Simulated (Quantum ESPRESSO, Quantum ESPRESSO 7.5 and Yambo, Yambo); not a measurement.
# RbCl (Fm-3m): Bethe-Salpeter spectra with Yambo

Aim: follow the lowest exciton of RbCl (Fm-3m) as the mesh is refined.

Method: PBE and many-body steps on it, plane waves, in Quantum ESPRESSO 7.5 and Yambo 5.3.0.

### Step 1. Set-up

It takes space group Fm-3m (No. 225, cubic). Conventional cell: a = 6.579 Å, b = 6.579 Å, c = 6.579 Å, α = 90.00°, β = 90.00°, γ = 90.00°. Rb has 6 Cl at 3.29 Å nearest. Nearest to Cl lie 6 Rb at 3.29 Å. Farther neighbours and most contacts between anions are not listed.

The cell and positions come from the Crystallography Open Database and are kept as given unless a step says otherwise.

### Step 2. Empty states on the mesh, 4×4×4 mesh, 169 bands

This step: Quantum ESPRESSO 7.5; DFT, PBE, plane waves, norm-conserving pseudopotentials.

The sums over transitions need many empty states on a uniform mesh; this step solves for them.

The input, pw.in:

```
&control
  calculation = 'nscf'
  prefix = 'x'
  outdir = 'o'
  pseudo_dir = 'pseudo'
/
&system
  ibrav = 0
  nat = 2
  ntyp = 2
  ecutwfc = 50.0
  nbnd = 169
  force_symmorphic = .true.
/
&electrons
  conv_thr = 1e-9
  electron_maxstep = 80
  diago_full_acc = .true.
  diago_thr_init = 5e-6
/
ATOMIC_SPECIES
  Rb 85.468 Rb.upf
  Cl 35.45 Cl.upf
CELL_PARAMETERS angstrom
  0.0000000000 3.2895000000 3.2895000000
  3.2895000000 0.0000000000 3.2895000000
  3.2895000000 3.2895000000 -0.0000000000
ATOMIC_POSITIONS crystal
  Rb 0.0000000000 0.0000000000 0.0000000000
  Cl 0.5000000000 0.5000000000 0.5000000000
K_POINTS automatic
  4 4 4 0 0 0
```

Run with:

```
$ OMP_NUM_THREADS=1 mpirun -n 8 pw.x -nk 4 -in pw.in > pw.out
```

The log of the run:

```text
Program PWSCF v.7.5 starts

     This program is part of the open-source Quantum ESPRESSO suite
     for quantum simulation of materials; please cite
         "P. Giannozzi et al., J. Phys.:Condens. Matter 21 395502 (2009);
         "P. Giannozzi et al., J. Phys.:Condens. Matter 29 465901 (2017);
         "P. Giannozzi et al., J. Chem. Phys. 152 154105 (2020);
     in publications or presentations arising from this work. More details at

     Atomic positions and unit cell read from directory:
     o/x.save/

     Message from routine setup:
[...]
98.4239

          k =-0.3536-0.3536 0.3536 (  2884 PWs)   bands (ev):

[...]
52.4359  52.7391  55.5416  55.5416  56.5941  56.5941  56.8738  56.8738
     [... 10 further rows ...]
    94.7463  94.7463  94.8228  95.1844  95.8485  95.8485  98.0613  98.0613
    98.0763

          k = 0.3536 0.0000 0.0000 (  2858 PWs)   bands (ev):

     [... further k-points ...]

     highest occupied, lowest unoccupied level (ev):     1.0595    6.0622

     XML data file, pseudopotentials, collected wavefunctions

=------------------------------------------------------------------------------=
   JOB DONE.
=------------------------------------------------------------------------------=
```

Wall time 5.3 s (8 MPI ranks of Intel Xeon at 2.60GHz (Ice Lake), shared host); peak memory 0.6 GiB.

This step gave:

| Property | Result |
| --- | --- |
| gap | 5.003 eV |
| k of the valence top | 0, 0, 0 |
| k of the conduction bottom | 0, 0, 0 |
| least direct gap | 5.003 eV |
| k points computed | 8 |
| lowest point of the top converged band, above the valence top | 94.4800 eV |

On this mesh the gap is 5.003 eV.

The density comes from a self-consistent run that is not shown.

### Step 3. Conversion and set-up

This step: Yambo 5.3.0; conversion and set-up on PBE, plane waves, norm-conserving pseudopotentials.

The states are converted to the many-body program's format and the q mesh is built.

Run with:

```
$ (cd o/x.save; p2y > p2y.log; mv SAVE ../..); yambo > setup.log
```

The log of the run:

```text
 Yambo, version 5.3.0

 [02] CORE Variables Setup
 =========================

  [02.01] Unit cells
  ==================

  Cell kind             :  FCC
  Atoms in the cell     :  Rb  Cl
  number of Rb atoms    :  1
  number of Cl atoms    :  1

  List of atomic masses
  Mass of Rb    :  85.46800
  Mass of Cl    :  35.45000

  List of atomic coordinates    : [cc]
  Rb1       :  0.000000  0.000000  0.000000  order 1
  Cl1       :  6.216254  6.216254  6.216254  order 2

  Alat factors          :  6.216254  6.216254  6.216254 [a.u.]
  Direct lattice volume :  480.4147 [a.u.]
[...]
==========================================

 IBZ Q-points                                      :   8
 BZ  Q-points                                      :   64

 K/Q-points units:
 rlu = crystal or reduced units; cc = cartesian coordinates; iku = interal k-units

 Q [1]          [rlu]:  0.000000  0.000000  0.000000
 Q [2]          [rlu]: -0.83742E-17 -0.83742E-17  0.25000
 Q [3]          [rlu]:  0.16748E-16  0.16748E-16 -0.50000
[...]
Q [7]          [rlu]: -0.19834E-16 -0.50000     -0.50000
 Q [8]          [rlu]:  0.250000 -0.500000 -0.250000

  [03.01] X indexes
  =================

   [03.01.01] Sigma indexes
   ========================

 [06] Game Over & Game summary
```

### Step 4. Screening and self-energy, 4×4×4 mesh, 169 bands, screening to 163.3 eV

G0W0 replaces the xc potential by the self-energy, built once from these orbitals. Only a window of levels is corrected, while the sums run over the empty bands that the input names.

This step: G0W0 on PBE, plane waves, norm-conserving pseudopotentials.

The input, gw1.in:

```
HF_and_locXC
gw0
dyson
ppa
em1d
rim_cut
RandQpts= 1000000
RandGvec= 1 RL
EXXRLvcs= 50 Ry
VXCRLvcs= 200 Ry
Chimod= "HARTREE"
% BndsRnXp
 1 | 169 |
%
NGsBlkXp= 12 Ry
% LongDrXp
 1 | 1 | 1 |
%
% GbndRnge
 1 | 169 |
%
DysSolver= "n"
ExtendOut
PPAPntXp= 27.21138 eV
% QPkrange
 1 | 1 | 7 | 10 |
%
```

Run with:

```
$ OMP_NUM_THREADS=1 mpirun -n 8 yambo -F gw1.in -J gw1 -C gw1 > gw1.log
```

The log of the run:

```text
 Yambo, version 5.3.0

 [02] CORE Variables Setup
 =========================

  [... cell, symmetries and grids as in the set-up ...]

  [02.05] Energies & Occupations
  ==============================

  [X] === General ===
  [X] Electronic Temperature                        :  0.000000  0.000000 [eV K]
  [X] Bosonic    Temperature                        :  0.000000  0.000000 [eV K]
  [X] Finite Temperature mode                       : no
  [X] El. density                                   :  0.22475E+24 [cm-3]
[...]
Sx RL components                                 :  2891

   QP @ state[ 1 ] K range                          :  1  1
   QP @ state[ 1 ] b range                          :   7  10
   GF energies kind                                 : Perdew, Burke & Ernzerhof(X)+Perdew, Burke & Ernzerhof(C)
   GF WF`s kind                                     : Perdew, Burke & Ernzerhof(X)+Perdew, Burke & Ernzerhof(C)
   Xs energies kind                                 : Perdew, Burke & Ernzerhof(X)+Perdew, Burke & Ernzerhof(C)
   Xs WF`s kind                                     : Perdew, Burke & Ernzerhof(X)+Perdew, Burke & Ernzerhof(C)

 [11] Game Over & Game summary
```

Numbers from this step:

| Quantity | Value |
| --- | --- |
| G0W0 gap on the points computed | 7.804 eV |
| starting gap on the mesh | 5.003 eV |
| k of the valence top | 0, 0, 0 |
| k of the conduction bottom | 0, 0, 0 |
| least direct G0W0 gap on the computed points | 7.804 eV |

The gap on the mesh goes from 5.00 eV to 7.80 eV, a correction of +2.80 eV.

The gap opens by 2.801 eV; the next steps shift the empty bands rigidly by 2.801 eV. The exciton steps add spin-orbit coupling, which this shift does not hold.

### Step 5. Empty states on the mesh, 4×4×4 mesh, 48 bands

This step: Quantum ESPRESSO 7.5; DFT, PBE with spin-orbit coupling, plane waves, norm-conserving pseudopotentials.

Edit pw.in of step 2 so:

```diff
@@ -11,4 +11,6 @@
   ecutwfc = 50.0
-  nbnd = 169
+  nbnd = 48
   force_symmorphic = .true.
+  noncolin = .true.
+  lspinorb = .true.
 /
```

Run with:

```
$ OMP_NUM_THREADS=1 mpirun -n 8 pw.x -nk 4 -in pw.in > pw.out
```

The log of the run:

```text
[banner, memory and clock lines left out]
Program PWSCF v.7.5 starts

     Atomic positions and unit cell read from directory:
     o/x.save/

     Message from routine setup:
     using ibrav=0 with symmetry is DISCOURAGED, use correct ibrav instead

     bravais-lattice index     =            0
     lattice parameter (alat)  =       8.7911  a.u.
     unit-cell volume          =     480.4147 (a.u.)^3
     number of atoms/cell      =            2
     number of atomic types    =            2
     number of electrons       =        16.00
[...]
6.0644   6.0644   9.0424   9.0424   9.0424   9.0424   9.0559   9.0559
[...]
k = 0.1768 0.1768-0.1768 (  2872 PWs)   bands (ev):

[...]
k =-0.3536-0.3536 0.3536 (  2884 PWs)   bands (ev):

[...]
13.1841  13.1841  15.1255  15.1255  15.2789  15.2789  15.3170  15.3170
    19.4210  19.4210  20.4984  20.4984  22.1403  22.1404  22.1798  22.1798

          k = 0.3536 0.0000 0.0000 (  2858 PWs)   bands (ev):

     [... further k-points ...]

     highest occupied, lowest unoccupied level (ev):     1.1060    6.0644

     XML data file, pseudopotentials, collected wavefunctions
```

It took 3.9 s on 8 MPI ranks; peak memory 0.53 GiB.

Numbers from this step:

```
gap                                                           : 4.958 eV
k of the valence top                                          : 0, 0, 0
k of the conduction bottom                                    : 0, 0, 0
least direct gap                                              : 4.958 eV
k points computed                                             : 8
lowest point of the top converged band, above the valence top : 19.64 eV
```

On this mesh the gap is 4.958 eV.

The density comes from a self-consistent run that is not shown, made with spin-orbit coupling and fully relativistic files.

### Step 6. Conversion and set-up

This step: Yambo 5.3.0; conversion and set-up on PBE with spin-orbit coupling, plane waves, norm-conserving pseudopotentials.

Run with:

```
$ (cd o/x.save; p2y > p2y.log; mv SAVE ../..); yambo > setup.log
```

The log of the run:

```text
 Yambo, version 5.3.0

 [02] CORE Variables Setup
 =========================

  [02.01] Unit cells
  ==================

  Cell kind             :  FCC
  Atoms in the cell     :  Rb  Cl
  number of Rb atoms    :  1
  number of Cl atoms    :  1

  List of atomic masses
  Mass of Rb    :  85.46800
  Mass of Cl    :  35.45000

  List of atomic coordinates    : [cc]
  Rb1       :  0.000000  0.000000  0.000000  order 1
  Cl1       :  6.216254  6.216254  6.216254  order 2

  Alat factors          :  6.216254  6.216254  6.216254 [a.u.]
  Direct lattice volume :  480.4147 [a.u.]
[...]
==========================================

 IBZ Q-points                                      :   8
 BZ  Q-points                                      :   64

 K/Q-points units:
 rlu = crystal or reduced units; cc = cartesian coordinates; iku = interal k-units

 Q [1]          [rlu]:  0.000000  0.000000  0.000000
 Q [2]          [rlu]: -0.83742E-17 -0.83742E-17  0.25000
 Q [3]          [rlu]:  0.16748E-16  0.16748E-16 -0.50000
[...]
Q [7]          [rlu]: -0.19834E-16 -0.50000     -0.50000
 Q [8]          [rlu]:  0.250000 -0.500000 -0.250000

  [03.01] X indexes
  =================

   [03.01.01] Sigma indexes
   ========================

 [06] Game Over & Game summary
```

(Continued in part 2 of 3.)

[Paths, hosts, dates, memory and timing lines, banners, echoed tables and standing remarks are left out of the program output.]

[Logs are printed without paths, hosts, clocks, repeated set-up lines and the standing remarks that a program may print on its own settings, such as how far it seeks lower states.]

[Runs of the session that timed out or met a known fault of the program may be left out.]

[Hosts, paths, dates, database ids (printed as entryN), source tags and the programs' standing remarks are cut or masked in the printed files.]
